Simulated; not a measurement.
## TaN (Fm-3m): stress along the axis against strain, fitted and tested on a withheld row

System: TaN (Fm-3m), 1 N and 1 Ta in the cell. From the study “TaN (Fm-3m) under uniaxial strain along [110]”.

Method: DFT LDA, scalar-relativistic, plane waves, PAW; PAW set soft_1. Settings shared by all rows: cutoff 420 eV, 16×16×16 k-mesh. Spin-orbit coupling is left out, which can matter for the heavy elements here. The PAW files were made for PBE; the program adapts parts of them to the functional of the run, but their partial waves stay those of PBE, an approximation that was not tested in this session. Only the zone centre was solved, so an instability at another wavevector cannot show here.

Stress is positive in compression; energies are extrapolated to zero smearing, and E0 is that at rest; the edges not held and the atoms are relaxed in each cell; all runs use 16×16×16 k points and Methfessel-Paxton smearing of 0.2 eV.

Results; the value marked ? is withheld:

```
strain (%)  stress along the axis (GPa)
        -4                        11.13
        -3                            ?
        -2                         4.98
        -1                         2.06
         0                         0.00
         1                        -1.90
         2                        -4.25
         3                        -6.61
         4                        -9.04
```

Q: What stress along the axis should the row at strain = -3 % hold? Fit a suitable law to the other rows.

**Law.** Hooke's law makes the stress proportional to the strain at first, and higher-order elasticity bends the line, so a cubic is fitted; stress is positive in compression. In symbols, σ = c0 + c1 x + c2 x² + c3 x³, x in %, with stress along the axis in GPa.

**Fit.** Least squares on 8 rows gives c0 = 0.037722, c1 = -2.1718, c2 = 0.062453 and c3 = -0.022275.

```
strain (%)  computed     fit  computed − fit
        -4     11.13  11.150          -0.020
        -2      4.98   4.809           0.171
        -1      2.06   2.294          -0.234
         0      0.00   0.038          -0.038
         1     -1.90  -2.094           0.194
         2     -4.25  -4.234          -0.016
         3     -6.61  -6.517          -0.093
         4     -9.04  -9.076           0.036
```

The slope at zero strain gives a Young’s modulus of −100 c1 = 217 GPa along [110].

**Prediction.** At strain = -3 % the law predicts 7.717 GPa. The computed value is 7.96 GPa, 0.243 above the prediction (3.2 % of it). The row lies between fitted rows, so this is an interpolation. The miss is 1.9 times the rms residual of the fit, 0.129.

Wall times in the study that this comes from, which may hold more runs than are used here (LDA, TaN, 2 atoms, k-mesh 16×16×16, cutoff 420 eV), all on 4 threads of Arm Neoverse V1, shared host:

| run | runs | wall time |
| --- | --- | --- |
| cell relaxation | 10 | 3.3 to 25 s each |
| DFPT phonons | 9 | 8.4 to 37 s each |

[Logs are printed without paths, hosts, clocks, repeated set-up lines and the standing remarks that a program may print on its own settings, such as how far it seeks lower states.]

[Hosts, paths, dates, database ids (printed as entryN), source tags and the programs' standing remarks are cut or masked in the printed files.]
